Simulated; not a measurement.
# V_Br in KBr (Fm-3m), charge 0

One charge state (0) of a vacancy in KBr (Fm-3m), run in a cell of 54 host atoms with 1 Br taken out.

Main program and level: unnamed code; plane-wave PAW DFT, PBEsol; relaxation and single points of a defect supercell.

### Step 1. Set-up

The cell holds 53 atoms: 27 K and 26 Br. Cell: a = 13.895 Å, b = 13.895 Å, c = 13.895 Å, α = 60.0°, β = 60.0°, γ = 60.0°. It derives from KBr (space group Fm-3m). Nearest the centre at fractional (0.500, 0.500, 0.500): K46 at 3.27 Å, K50 at 3.27 Å, K34 at 3.27 Å, K28 at 3.27 Å, K44 at 3.27 Å, K32 at 3.27 Å, Br10 at 4.63 Å, Br22 at 4.63 Å.

Structure file:

```xyz
53
Lattice="0.0000 9.8249 9.8249 9.8249 0.0000 9.8249 9.8249 9.8249 0.0000" Properties=species:S:1:pos:R:3 pbc="T T T"
K     0.0000    0.0000    0.0000
Br    3.2750    3.2750    3.2750
K     3.2750    3.2750    0.0000
Br    6.5499    6.5499    3.2750
K     6.5499    6.5499    0.0000
Br    9.8249    9.8249    3.2750
K     3.2750    0.0000    3.2750
Br    6.5499    3.2750    6.5499
K     6.5499    3.2750    3.2750
Br    9.8249    6.5499    6.5499
K     9.8249    6.5499    3.2750
Br   13.0999    9.8249    6.5499
K     6.5499    0.0000    6.5499
Br    9.8249    3.2750    9.8249
K     9.8249    3.2750    6.5499
Br   13.0999    6.5499    9.8249
K    13.0999    6.5499    6.5499
Br   16.3748    9.8249    9.8249
K     0.0000    3.2750    3.2750
Br    3.2750    6.5499    6.5499
K     3.2750    6.5499    3.2750
Br    6.5499    9.8249    6.5499
K     6.5499    9.8249    3.2750
Br    9.8249   13.0999    6.5499
K     3.2750    3.2750    6.5499
Br    6.5499    6.5499    9.8249
K     6.5499    6.5499    6.5499
K     9.8249    9.8249    6.5499
Br   13.0999   13.0999    9.8249
K     6.5499    3.2750    9.8249
Br    9.8249    6.5499   13.0999
K     9.8249    6.5499    9.8249
Br   13.0999    9.8249   13.0999
K    13.0999    9.8249    9.8249
Br   16.3748   13.0999   13.0999
K     0.0000    6.5499    6.5499
Br    3.2750    9.8249    9.8249
K     3.2750    9.8249    6.5499
Br    6.5499   13.0999    9.8249
K     6.5499   13.0999    6.5499
Br    9.8249   16.3748    9.8249
K     3.2750    6.5499    9.8249
Br    6.5499    9.8249   13.0999
K     6.5499    9.8249    9.8249
Br    9.8249   13.0999   13.0999
K     9.8249   13.0999    9.8249
Br   13.0999   16.3748   13.0999
K     6.5499    6.5499   13.0999
Br    9.8249    9.8249   16.3748
K     9.8249    9.8249   13.0999
Br   13.0999   13.0999   16.3748
K    13.0999   13.0999   13.0999
Br   16.3748   16.3748   16.3748
```

Known beforehand: the electronic dielectric constant, 2.62, and the static one, 5.31, from a response run on this crystal (DFPT, PBEsol) at that run's own cell.

The cell's shortest repeat is 13.9 Å.

Spin is on, and the cell's moment is fixed at 1 μB.

### Step 2. Relaxation, PBEsol

Random displacements of about 0.05 Å break the site symmetry at the start, so that the relaxation can reach a distorted minimum if there is one. Forces are taken at one point at (¼, ¼, ¼). The electron count is odd, so at least one spin is unpaired; this run locks the moment at 1 μB.

File q0_M1.relax/input.yaml:

```yaml
crystal:
  lattice:
    - [0.0, 3.27496591, 3.27496591]
    - [3.27496591, 0.0, 3.27496591]
    - [3.27496591, 3.27496591, 0.0]
  atoms:
    - { symbol: K, position: [0.0, 0.0, 0.0] }
    - { symbol: Br, position: [0.5, 0.5, 0.5] }
  supercell: [3, 3, 3]
  defects: [{ vacancy: 27 }]
basis:
  ecutwfc: 420
  xc_grid: 2
hamiltonian:
  xc: pbesol
  pseudopotentials: { kind: paw, paw: { folder: soft_1 }, xc_functional: pbe }
kpoints:
  mp_grid: { grid: [1, 1, 1], shift: [0.25, 0.25, 0.25] }
magnetization:
  spin_polarized: true
  initial_magnetization: 1
  spin_locking: { lock_magnetization: hard }
scf:
  occupations: { method: fixed }
  max_iter: 60
output:
  forces: true
  charged_corrections: { epsilon: 2.62, static_epsilon: 5.31 }
relax:
  f_tol: 0.02
  max_steps: 80
  random_displacement: { amplitude: 0.05, seed: 6244 }
checkpoint:
  write: "../q0_M1.relax.run"
  compress: false
  write_wavefunctions: true
  write_every: 100000
```

Command:

```sh
dft run input.yaml --threads 4 --pin off --max-ram 15073MiB --backend cpu --events-out ev --progress --plain --runs-dir out
```

Numbers of over 12 decimals in the logs are rounded to 6 here.

Log:

```text
[... repeated set-up lines and file paths are left out, and long positions are rounded to six places ...]
Engine: dft, aarch64-unknown-linux-gnu
Pseudopotentials: kind: paw
Pseudopotential: K, paw, valence charge 9, recommended cutoff 420 eV (normal), soft_1/K.paw
Pseudopotential: Br, paw, valence charge 7, recommended cutoff 420 eV (normal), soft_1/Br.paw
Functional definition: PBEsol
  exchange = pbesol_x
  correlation = pbesol_c
Crystal: 53 atoms, lattice volume = 1896.768 Å³
Basis set: ecut = 420 eV, 37117 PW (Γ), exchange–correlation on 192×192×192 points (8 copies of the dense FFT grid, shifted against one another)
Bands: 266, of which v1, the nominal top of the filled ones, is band 213 counted from 1 (212 counted from 0)
Symmetry: 1 space group operations
k-points: 1
Non-local potential: K, projectors of the file, l = 0: 3, l = 1: 2, l = 2: 2
Non-local potential: Br, projectors of the file, l = 0: 2, l = 1: 2, l = 2: 2
PAW form: soft (Blöchl's): semilocal exchange-correlation on the pseudo side does not see the compensation charge
PAW frozen core: K, regenerated for the run's functional, and the local potential with it (the file was generated under x = pbe(κ = 0.804, μ = 0.219515), c = pbe(β = 0.066725))
PAW frozen core: Br, regenerated for the run's functional, and the local potential with it (the file was generated under x = pbe(κ = 0.804, μ = 0.219515), c = pbe(β = 0.066725))
PAW one-centre angular grid: K, 110 points (default); XC on 64 Gauss nodes
PAW one-centre angular grid: Br, 110 points (default); XC on 64 Gauss nodes
Initial density: superposition of atomic densities (chi_scale 0.1, normalization cell, long waves kept (reshape's long-wave potential 0.21 eV rms))
Starting moments: Σ|m| = 1 μB on 53 of 53 sites
Initial wavefunctions: pseudopotential atomic-orbital guess
Functional: x = pbesol(κ = 0.804, μ = 0.123457), c = pbesol(β = 0.046)
SCF iter   1: F=—  HF=-112189.718258 eV  |F-HF|=—  |Δ(HF+E_count)|=         —  Δρ=1.81e-2 (↑1.77e-2 ↓1.81e-2)  dr2=4.33e1  dr2_m=2.31e-2  M=1.000 μB ∫|m|=1.010 μB  β_m=0.30  ethr=3.10e-3  ⟨swp⟩=6.0  Hψ=1542  notcnv=0  defer=100
preconditioner: auto → Resta (q_TF=auto, 2.126 Å⁻¹)  ε∞=3.5  [insulator: Δε(μ)=1.448 eV  Ē_g=6.697 eV  n_scr=330 (ndim 8)  ℏωp=10.7 eV  f_vac=0.001  ε∞_Penn≈3.5]
spin=Collinear: Resta preconditioning applied to the charge; magnetization (m = ρ↑ − ρ↓) channel mixes plain (no charge-response kernel on spin).
SCF iter   2: F=—  HF=-112178.700182 eV  |F-HF|=—  |Δ(HF+E_count)|=    1.10e1  Δρ=1.08e-2 (↑1.04e-2 ↓1.08e-2)  dr2=1.72e1  dr2_m=1.22e-2  M=1.000 μB ∫|m|=1.007 μB  β_m=0.54  ethr=3.10e-3  ⟨swp⟩=3.5  Hψ=1003  notcnv=0  defer=101
SCF iter   3: F=—  HF=-112171.463915 eV  |F-HF|=—  |Δ(HF+E_count)|=    7.24e0  Δρ=2.72e-3 (↑2.69e-3 ↓2.72e-3)  dr2=8.09e-1  dr2_m=2.78e-4  M=1.000 μB ∫|m|=1.012 μB  β_m=0.77  ethr=3.10e-3  ⟨swp⟩=3.5  Hψ=1161  notcnv=0  defer=101
SCF iter   4: F=—  HF=-112171.415476 eV  |F-HF|=—  |Δ(HF+E_count)|=   4.84e-2  Δρ=5.60e-4 (↑5.55e-4 ↓5.60e-4)  dr2=4.54e-2  dr2_m=2.12e-5  M=1.000 μB ∫|m|=1.019 μB  β_m=0.78  ethr=1.90e-4  ⟨swp⟩=4.5  Hψ=934  notcnv=0  defer=103
SCF iter   5: F=—  HF=-112171.433357 eV  |F-HF|=—  |Δ(HF+E_count)|=   1.79e-2  Δρ=1.93e-4 (↑1.93e-4 ↓1.91e-4)  dr2=4.52e-3  dr2_m=4.68e-7  M=1.000 μB ∫|m|=1.019 μB  β_m=0.89  ethr=1.07e-5  ⟨swp⟩=5.5  Hψ=686  notcnv=0  defer=103
SCF iter   6: F=—  HF=-112171.439821 eV  |F-HF|=—  |Δ(HF+E_count)|=   6.46e-3  Δρ=4.14e-5 (↑4.14e-5 ↓4.06e-5)  dr2=1.78e-4  dr2_m=2.51e-7  M=1.000 μB ∫|m|=1.018 μB  β_m=0.94  ethr=1.06e-6  ⟨swp⟩=2.5  Hψ=927  notcnv=0  defer=103
SCF iter   7: F=—  HF=-112171.440229 eV  |F-HF|=—  |Δ(HF+E_count)|=   4.07e-4  Δρ=1.06e-5 (↑1.05e-5 ↓1.06e-5)  dr2=1.50e-5  dr2_m=4.43e-9  M=1.000 μB ∫|m|=1.018 μB  β_m=0.97  ethr=4.19e-8  ⟨swp⟩=2.0  Hψ=756  notcnv=0  defer=103
SCF iter   8: F=-112171.440213 eV  HF=-112171.440217 eV  |F-HF|=4.13e-6  |Δ(HF+E_count)|=   1.14e-5  Δρ=3.61e-6 (↑3.38e-6 ↓3.61e-6)  dr2=1.13e-6  dr2_m=9.23e-9  M=1.000 μB ∫|m|=1.018 μB  ethr=2.35e-9  ⟨swp⟩=3.5  Hψ=1339  notcnv=0
SCF 1 converged in 8 iterations: F = -112171.440213 eV  dr2 = 1.13e-6
  greatest PAW one-centre occupation: 0.987 electrons in one spin orbital (limit 2), on the K atom at site 43 (counted from 0), in its partial waves of l = 0
relax step   1: F+E_penalty+E_count = -112171.44021312 eV  Δ(F+E_penalty+E_count) = +0.000e0 eV  max|allowed force component| = 1.224e-1 eV/Å  Δτ_max = 0.0000 Å  (8 SCF iters, dr2 threshold 1.00e-5 eV, accepted)
[... the SCF cycles and remarks between the steps are left out from here to the last step ...]
relax step   2: F+E_penalty+E_count = -112171.52404736 eV  Δ(F+E_penalty+E_count) = -8.383e-2 eV  max|allowed force component| = 5.792e-2 eV/Å  Δτ_max = 0.0424 Å  (6 SCF iters, dr2 threshold 9.36e-7 eV, accepted)
SCF iter   1: F=—  HF=-112171.557902 eV  |F-HF|=—  |Δ(HF+E_count)|=         —  Δρ=4.87e-4 (↑4.68e-4 ↓4.87e-4)  dr2=2.65e-2  dr2_m=1.09e-5  M=1.000 μB ∫|m|=1.019 μB  β_m=0.30  ethr=1.11e-4  ⟨swp⟩=5.0  Hψ=1038  notcnv=0  defer=103
SCF iter   2: F=—  HF=-112171.552357 eV  |F-HF|=—  |Δ(HF+E_count)|=   5.55e-3  Δρ=3.03e-4 (↑2.90e-4 ↓3.03e-4)  dr2=1.11e-2  dr2_m=4.78e-6  M=1.000 μB ∫|m|=1.019 μB  β_m=0.56  ethr=6.25e-6  ⟨swp⟩=2.0  Hψ=571  notcnv=0  defer=103
SCF iter   3: F=—  HF=-112171.548961 eV  |F-HF|=—  |Δ(HF+E_count)|=   3.40e-3  Δρ=9.29e-5 (↑9.29e-5 ↓8.91e-5)  dr2=3.83e-4  dr2_m=2.64e-7  M=1.000 μB ∫|m|=1.019 μB  β_m=0.78  ethr=2.61e-6  ⟨swp⟩=2.0  Hψ=757  notcnv=0  defer=103
SCF iter   4: F=—  HF=-112171.548950 eV  |F-HF|=—  |Δ(HF+E_count)|=   1.12e-5  Δρ=3.77e-5 (↑3.65e-5 ↓3.77e-5)  dr2=1.80e-4  dr2_m=5.41e-8  M=1.000 μB ∫|m|=1.019 μB  β_m=0.69  ethr=9.01e-8  ⟨swp⟩=2.0  Hψ=861  notcnv=0  defer=103
SCF iter   5: F=—  HF=-112171.548919 eV  |F-HF|=—  |Δ(HF+E_count)|=   3.05e-5  Δρ=1.66e-5 (↑1.64e-5 ↓1.66e-5)  dr2=3.21e-5  dr2_m=8.46e-9  M=1.000 μB ∫|m|=1.019 μB  β_m=0.85  ethr=4.23e-8  ⟨swp⟩=2.0  Hψ=755  notcnv=0  defer=102
SCF iter   6: F=—  HF=-112171.548461 eV  |F-HF|=—  |Δ(HF+E_count)|=   4.58e-4  Δρ=1.37e-6 (↑1.36e-6 ↓1.37e-6)  dr2=2.44e-7  dr2_m=3.59e-10  M=1.000 μB ∫|m|=1.019 μB  β_m=0.84  ethr=7.55e-9  ⟨swp⟩=2.0  Hψ=755  notcnv=0  defer=101
SCF iter   7: F=-112171.548461 eV  HF=-112171.548461 eV  |F-HF|=1.59e-8  |Δ(HF+E_count)|=   2.11e-8  Δρ=4.42e-7 (↑4.16e-7 ↓4.42e-7)  dr2=1.85e-8  dr2_m=6.83e-11  M=1.000 μB ∫|m|=1.019 μB  ethr=2.35e-11  ⟨swp⟩=4.5  Hψ=1391  notcnv=0
SCF 3 converged in 7 iterations: F = -112171.548461 eV  dr2 = 1.85e-8
relax step   3: F+E_penalty+E_count = -112171.54846115 eV  Δ(F+E_penalty+E_count) = -2.441e-2 eV  max|allowed force component| = 3.326e-3 eV/Å  Δτ_max = 0.0310 Å  (7 SCF iters, accepted)
NSCF: frozen V_eff on 1 k-points
the search or the solves at the SCF's close may have found levels that the self-consistency loop had missed (the run counts none). By its estimate they hold under 1e-12 electrons; where the run keeps them, the occupations were computed again with them
the band table was solved once a step of the walk had ended and its energy, with any forces and stress, was formed, with the checks that follow a solve (2728 applications of the Hamiltonian). They found nothing against the state; [...]
SCF converged after 7 iterations
Stability checked in part: among states of this total moment the steps that led to this state did not find it unstable. No probe was made; neither looks for a lower state of another moment (fixed_total_moment; see scf.lower_state_search)
Magnetization: 1.0000 μB (213.0000 up, 212.0000 down)
Absolute magnetization: 1.0207 μB (∫|ρ↑−ρ↓|, with the PAW one-centre terms)
Spin contamination: 0.0004 ħ² per cell (⟨S²⟩ above its minimum at these occupations)
Per-site moments (μB) at R_I (Å): [(0.00106177, 1.347305), (0.000173039, 1.349899), (0.00125162, 1.350180), [... 50 left out ...]
Free energy (F): -112171.548461 eV
Harris-Foulkes:  -112171.548461 eV  (|F-HF|=1.59e-8)
Internal energy: -112171.548461 eV  (E = F + TS)
E sigma→0 (E₀):  -112171.548461 eV
Fermi energy:    4.769943 (↑ 4.769943, ↓ 0.984018) eV
--- Per-component energies (eV) ---
  E_band       = -3576.001967
  E_kinetic    = 10317.200654
  E_local      = -22146.616498  (includes V_loc(G=0)·N_el)
  E_nonlocal   = 1714.801487
  E_hartree    = 7386.619080
  E_xc         = -8695.650480
  E_vxc        = -7289.268086  (∫ρ·V_xc dr)
  E_paw        = -79566.847563  (= ΣΔE_a)
  E_vpaw       = -945.357023  (= ΣTr[D̂ρ^β])
  E_aug_tail   = -0.000150  (compensation charges beyond the density's cutoff)
  E_ewald      = -21186.366939
  E_core_change = 5.311946  (= ΣΔE_core)
  E_smearing   = -0.000000  (= −TS)
  E_closure    = 0.000000  (closes the sum)
  Σ components = -112171.548461   (vs F -112171.548461, Δ=0.00e0)
--- Forces (eV/Å), atoms counted from 1 ---
  atom   1  K      0.00106557    -0.00164949     0.00116386
  atom   2  Br    -0.00138635    -0.00132342    -0.00084777
  [... 25 atoms left out ...]
  atom  28  K     -0.00221738    -0.00258751    -0.00011351
  [... 2 atoms left out ...]
  atom  31  Br    -0.00052131     0.00113061    -0.00286673
  atom  32  K      0.00047378    -0.00115456     0.00105880
  [... 1 atom left out ...]
  atom  34  K     -0.00014301    -0.00116041    -0.00018279
  [... 4 atoms left out ...]
  atom  39  Br    -0.00107150    -0.00091914    -0.00066222
  [... 3 atoms left out ...]
  atom  43  Br     0.00096296     0.00049744    -0.00233748
  atom  44  K     -0.00113684     0.00166999     0.00278451
  atom  45  Br    -0.00142105     0.00332658     0.00014175
  atom  46  K      0.00277144    -0.00140879     0.00081636
  [... 3 atoms left out ...]
  atom  50  K      0.00161257    -0.00220945     0.00166282
  [... 3 atoms left out ...]
  max |Σ_I F_I| component: 2.49e-5 eV/Å
--- Band table (eV) ---
  k-point 0 ↑: bands = ["-26.6306", "-26.6292", "-26.6286", "-26.6280", [... 258 left out ...] "8.8108", "8.8110", "8.8986", "8.9667"]
  k-point 0 ↓: bands = ["-26.6210", "-26.6196", "-26.6190", "-26.6184", [... 258 left out ...] "8.8569", "8.8572", "8.9392", "9.0043"]
--- Relaxed structure (3 steps of the walk, 3 accepted, 0 SCFs on fresh bases) ---
  F+E_penalty+E_count = -112171.54846115 eV   max|allowed force component| = 3.326e-3 eV/Å
  atoms:
    - { symbol: K, position: [7.385032683105028e-5, -0.000205, -0.000149] }
    - { symbol: Br, position: [0.166585, 0.166643, 0.166435] }
    [... 25 atoms left out ...]
    - { symbol: K, position: [0.331541, 0.331299, 0.668367] }
    [... 2 atoms left out ...]
    - { symbol: Br, position: [0.500059, 0.832781, 0.166961] }
    - { symbol: K, position: [0.331522, 0.668197, 0.331361] }
    [... 1 atom left out ...]
    - { symbol: K, position: [0.331512, 0.668434, 0.668323] }
    [... 4 atoms left out ...]
    - { symbol: Br, position: [0.832841, 0.167240, 0.499696] }
    [... 3 atoms left out ...]
    - { symbol: Br, position: [0.832772, 0.499969, 0.166871] }
    - { symbol: K, position: [0.668270, 0.331406, 0.331275] }
    - { symbol: Br, position: [0.832643, 0.500129, 0.499704] }
    - { symbol: K, position: [0.668715, 0.331282, 0.668240] }
    [... 3 atoms left out ...]
    - { symbol: K, position: [0.668591, 0.668310, 0.331308] }
    [... 3 atoms left out ...]
```

It took 2.3 min on 4 threads of Arm Neoverse V1, shared host; peak memory 5 GiB.

The steps of the relaxation:

| step | energy less that of the first step (eV) | largest force component (eV/Å) |
| --- | --- | --- |
| 1 | 0.0000 | 0.1224 |
| 2 | -0.0838 | 0.0579 |
| 3 | -0.1082 | 0.0033 |

The atoms that moved most (Å, from the sites as typed, ahead of the random displacement, the mean shift of all atoms taken out):

| atom | dx | dy | dz | length |
| --- | --- | --- | --- | --- |
| K46 | -0.002 | 0.038 | 0.001 | 0.038 |
| K34 | 0.037 | 0.001 | 0.001 | 0.037 |
| K28 | 0.000 | 0.002 | -0.037 | 0.037 |
| K50 | -0.001 | 0.002 | 0.036 | 0.036 |
| K44 | -0.036 | -0.002 | -0.002 | 0.036 |
| K32 | -0.001 | -0.034 | -0.002 | 0.035 |
| Br24 | -0.001 | -0.006 | 0.008 | 0.010 |
| Br16 | -0.007 | 0.006 | 0.000 | 0.009 |

The largest force component ends at 0.0033 eV/Å, within the tolerance of 0.02 eV/Å. The energy fell by 0.11 eV, counted from the randomly displaced start.

Neighbours of the ideal centre at the end:

| atom | distance (Å) |
| --- | --- |
| K34 | 3.309 |
| K50 | 3.310 |
| K46 | 3.311 |
| K32 | 3.312 |
| K28 | 3.313 |
| K44 | 3.314 |
| Br29 | 4.619 |
| Br24 | 4.621 |
| Br45 | 4.621 |
| Br12 | 4.621 |
| Br33 | 4.621 |
| Br16 | 4.622 |
| Br39 | 4.624 |
| Br31 | 4.626 |
| Br43 | 4.626 |
| Br10 | 4.628 |

(Continued in part 2 of 2.)

[Logs are printed without paths, hosts, clocks, repeated set-up lines and the standing remarks that a program may print on its own settings, such as how far it seeks lower states.]

[Hosts, paths, dates, database ids (printed as entryN), source tags and the programs' standing remarks are cut or masked in the printed files.]

[A defect's name tells the site on which it was built; relaxed atoms can leave that site.]

[For some hosts the program warned that the k-mesh of the response run may be too coarse for force constants and the static dielectric constant; such warnings are not shown here.]
